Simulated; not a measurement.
# Collinear magnetic orders of EuAl2Ga2, part 2 of 2

Wanted: the moments of EuAl2Ga2 and the energy of each order that was tried.

Plane-wave spin-polarised DFT; first run at PBE with U = 6 eV on Eu f; each input names its own settings.

So far, largest site moment (μB): step 2 (run 1 (ferro +)) 6.93.

In doubt: couplings from runs with rigid moments are approximate, which bears on exchange couplings and what follows from them.

## Step 4: Order 3, typed as antiferro q=(1/2,1/2,1/2) +−

Level of this step: PBE with U = 6 eV on Eu f; plane-wave spin-polarised DFT, collinear, default PAW files, self-consistent single point.

The density is converged from the given moments; the state reached depends on that start.

The cell is doubled to 10 atoms to hold this order.

Input file input.yaml:

```yaml
crystal:
  lattice:
    - [-4.2723041484, 4.2723041484, 10.9612110356]
    - [0.0, 0.0, 10.9612110356]
    - [0.0, 4.2723041484, 0.0]
  atoms:
    - { symbol: Eu, position: [0.0, 0.0, 0.0], spin: 7.0 }
    - { symbol: Eu, position: [0.5, 0.0, 0.0], spin: -7.0 }
    - { symbol: Al, position: [0.0, 0.25, 0.5] }
    - { symbol: Al, position: [0.5, 0.25, 0.5] }
    - { symbol: Al, position: [0.5, 0.75, 0.5] }
    - { symbol: Al, position: [0.0, 0.75, 0.5] }
    - { symbol: Ga, position: [0.0, 0.61412168, 0.0] }
    - { symbol: Ga, position: [0.5, 0.61412168, 0.0] }
    - { symbol: Ga, position: [0.0, 0.38587832, 0.0] }
    - { symbol: Ga, position: [0.5, 0.38587832, 0.0] }
magnetization:
  spin_polarized: true
kpoints:
  mp_grid: { grid: [6, 12, 12] }
hamiltonian:
  xc: pbe
  hubbard: { sites: [{ species: Eu, l: f, u_eff: 6.0 }] }
scf:
  occupations: { method: fermi_dirac, width: 0.05 }
checkpoint:
  write: ground.run
  compress: false
  write_wavefunctions: false
  write_every: 100000
```

On the command line:

```console
dft run input.yaml --threads 4 --pin off --max-ram 8192MiB --backend cpu --events-out ev --progress --plain --runs-dir out
```

Numbers of over 12 decimals in the logs are rounded to 6 here.

Log:

```text
[...]
Crystal: 10 atoms, lattice volume = 200.070 Å³
Basis set: ecut = 420 eV, 3901 PW (Γ)
Bands: 71, of which v1, the nominal top of the filled ones, is band 49 counted from 1 (48 counted from 0)
Symmetry: 16 space group operations
[...]
k-points: 100 of 864
[...]
k-point 1 ↑: bands = [... 45 lower, 9.4944, 9.7353, 10.0579, 10.4136, 10.4468, 10.5795, 10.6294, 11.2485, ... 18 higher]
  k-point 2 ↑: bands = [... 45 lower, 8.9808, 9.4803, 9.7766, 9.9461, 10.9627, 11.1556, 11.4352, 11.9495, ... 18 higher]
  k-point 99 ↓: bands = [... 45 lower, 8.1266, 8.1364, 8.1858, 8.1858, 9.5118, 9.8978, 13.0631, 13.0631, ... 18 higher]
Occupation matrices written to <dir>
[key lines of the parts left out:]
SCF converged after 14 iterations (8 of them in the search for the orbital order of the open f shells)
Magnetization: 0.0000 μB (49.0000 up, 49.0000 down)
Free energy (F): -34818.569984 eV
Fermi energy:    10.330397 eV
```

Wall time 1.9 min (4 threads of Arm Neoverse V2, shared host); peak memory 2.6 GiB.

Site moment by atom:

```
atom  site moment (μB)
 Eu1              6.93
 Eu2             -6.93
 Al3              0.00
 Al4              0.00
 Al5              0.00
 Al6              0.00
 Ga7              0.01
 Ga8             -0.01
 Ga9              0.01
Ga10             -0.01
```

The run ends antiferromagnetic, with moments up to 6.93 μB, 0.103 meV an atom above the first run in free energy.

## Step 5: Start 4: antiferro q=(0,0,1/2) +−

The density is converged from the given moments; the state reached depends on that start.

This order needs a doubled cell of 10 atoms.

This run holds the same structure in another cell (a 12.516 → 6.258 Å, b 10.961 → 6.258 Å, c 4.272 → 12.516 Å, α 90.0 → 140.1°, β 70.0 → 140.1°, γ 28.9 → 57.7°).

input.yaml, the sections that differ from step 4:

```yaml
crystal:
  lattice:
    - [-2.1361520742, 2.1361520742, 5.4806055178]
    - [2.1361520742, -2.1361520742, 5.4806055178]
    - [4.2723041484, 4.2723041484, -10.9612110356]
  atoms:
    - { symbol: Eu, position: [0.0, 0.0, 0.0], spin: 7.0 }
    - { symbol: Eu, position: [0.0, 0.0, 0.5], spin: -7.0 }
    - { symbol: Al, position: [0.75, 0.25, 0.25] }
    - { symbol: Al, position: [0.75, 0.25, 0.75] }
    - { symbol: Al, position: [0.25, 0.75, 0.25] }
    - { symbol: Al, position: [0.25, 0.75, 0.75] }
    - { symbol: Ga, position: [0.61412168, 0.61412168, 0.0] }
    - { symbol: Ga, position: [0.61412168, 0.61412168, 0.5] }
    - { symbol: Ga, position: [0.38587832, 0.38587832, 0.0] }
    - { symbol: Ga, position: [0.38587832, 0.38587832, 0.5] }
kpoints:
  mp_grid: { grid: [12, 12, 6] }
# magnetization, hamiltonian, scf, checkpoint: as in step 4
```

Log:

```text
[...]
Crystal: 10 atoms, lattice volume = 200.070 Å³
Basis set: ecut = 420 eV, 3937 PW (Γ)
Bands: 71, of which v1, the nominal top of the filled ones, is band 49 counted from 1 (48 counted from 0)
Symmetry: 8 space group operations
[...]
k-points: 154 of 864
[...]
k-point 1 ↑: bands = [... 45 lower, 8.1364, 8.1588, 9.5442, 10.0497, 10.5020, 11.0571, 11.2937, 11.4025, ... 18 higher]
  k-point 2 ↑: bands = [... 45 lower, 8.1686, 8.1882, 8.9245, 8.9795, 11.0956, 11.9074, 11.9450, 12.1541, ... 18 higher]
  k-point 153 ↓: bands = [... 45 lower, 8.9125, 8.9860, 9.1734, 9.2384, 10.5212, 10.7892, 11.2360, 11.7072, ... 18 higher]
Occupation matrices written to <dir>
[key lines of the parts left out:]
SCF converged after 18 iterations (9 of them in the search for the orbital order of the open f shells)
Magnetization: 0.0000 μB (49.0000 up, 49.0000 down)
Free energy (F): -34818.564083 eV
Fermi energy:    10.334116 eV
```

The job ended after 3.7 min (4 threads; peak memory 3.5 GiB).

The run ends antiferromagnetic, with moments up to 6.92 μB, 0.693 meV an atom above the first run in free energy.

## Step 6: Ranking

Lowest of the starts tried; no proof of the ground state. Ranking, by row:

```
                 typed order        final state  order kept  energy over the lowest (meV an atom)  energy (meV a magnetic atom)  largest moment (μB)  net moment (μB a cell)  atoms
                     ferro +      ferromagnetic         yes                                     0                             0                6.927                   7.089      5
antiferro q=(1/2,1/2,1/2) +-  antiferromagnetic         yes                                 0.103                         0.516                6.927                       0     10
    antiferro q=(0,0,1/2) +-  antiferromagnetic         yes                                 0.693                         3.466                6.922                       0     10
```

## Step 7: Against a Heisenberg model

Couplings from a run on the lowest state (rigid moments), the nearest shells, then any above a tenth of the largest J:

```
 pair  distance (Å)  mean J (meV)  range within the shell (meV)
Eu–Eu          4.27         0.461                             0
Eu–Eu          6.04         0.104                             0
Eu–Eu          6.26        0.0410                             0
Eu–Eu          8.54       0.00501                             0
Eu–Eu          8.70        0.0170                             0
Eu–Eu          9.55      -0.00474                             0
Eu–Eu         10.59       -0.0935                             0
```

With E = −Σ J e·e over ordered pairs, summed pair by pair out to 10.96 Å, the orders cost (meV a magnetic atom):

```
                 typed order  self-consistent  from the couplings
                     ferro +              0.0                 0.0
antiferro q=(1/2,1/2,1/2) +-              0.5                -0.3
    antiferro q=(0,0,1/2) +-              3.5                 3.5
```

## Step 8: Summary of results

```json
{"lowest state found": "ferromagnetic (typed ferro +)", "largest site moment in that state": "6.93 μB", "net moment a cell in that state": "7.09 μB", "next state": "antiferromagnetic, 0.516 meV a magnetic atom higher"}
```

Of the runs that finished, the ferromagnetic state from the start «ferro +» lies lowest, with moments up to 6.93 μB, 0.52 meV a magnetic atom below the next, an antiferromagnetic state. The two lowest states lie so close that the mesh, the functional or spin–orbit coupling could swap them. The moments on Eu change by no more than 1 % between the orders, so they keep their size. A coupling run on the lowest state with moments reads a negative rotation (-0.70 meV a cell at q = (-0.50, -0.50, -0.50) of its cell, a point of a coarse mesh), so another order, collinear or not, may lie lower; for orders in the ranking the self-consistent energies outweigh this reading. The couplings rank the orders otherwise than the self-consistent runs; why was not tested. Not in the ranking, since the run did not finish: «antiferro q=(0,1/2,0) +−». These are free energies at a smearing of 0.05 eV; extrapolated to zero width the step to the next state is 0.428 meV a magnetic atom.

To bear in mind: Only free energies at a smearing of 0.05 eV are compared; with states at the Fermi level the differences shift at zero width. Only 3 distinct collinear end states were compared; further patterns, canted and longer-period orders are not in the ranking. The cell is a computed entry of a database, at its computed volume; whether it is the phase that this substance takes at low temperature was not checked, so the results belong to this structure alone. The 4f shell is half filled, so it carries no orbital moment to first order.

[Logs and program files are shortened in this print: banners, set-up blocks, solver, clock and traceback lines can be left out without a mark of their own.]

[Logs are printed without paths, hosts, clocks, repeated set-up lines and the standing remarks that a program may print on its own settings, such as how far it seeks lower states.]

[Hosts, paths, dates, database ids (printed as entryN), source tags and the programs' standing remarks are cut or masked in the printed files.]

[Where a cell is said to come from a database of computed structures, the database is the Materials Project.]
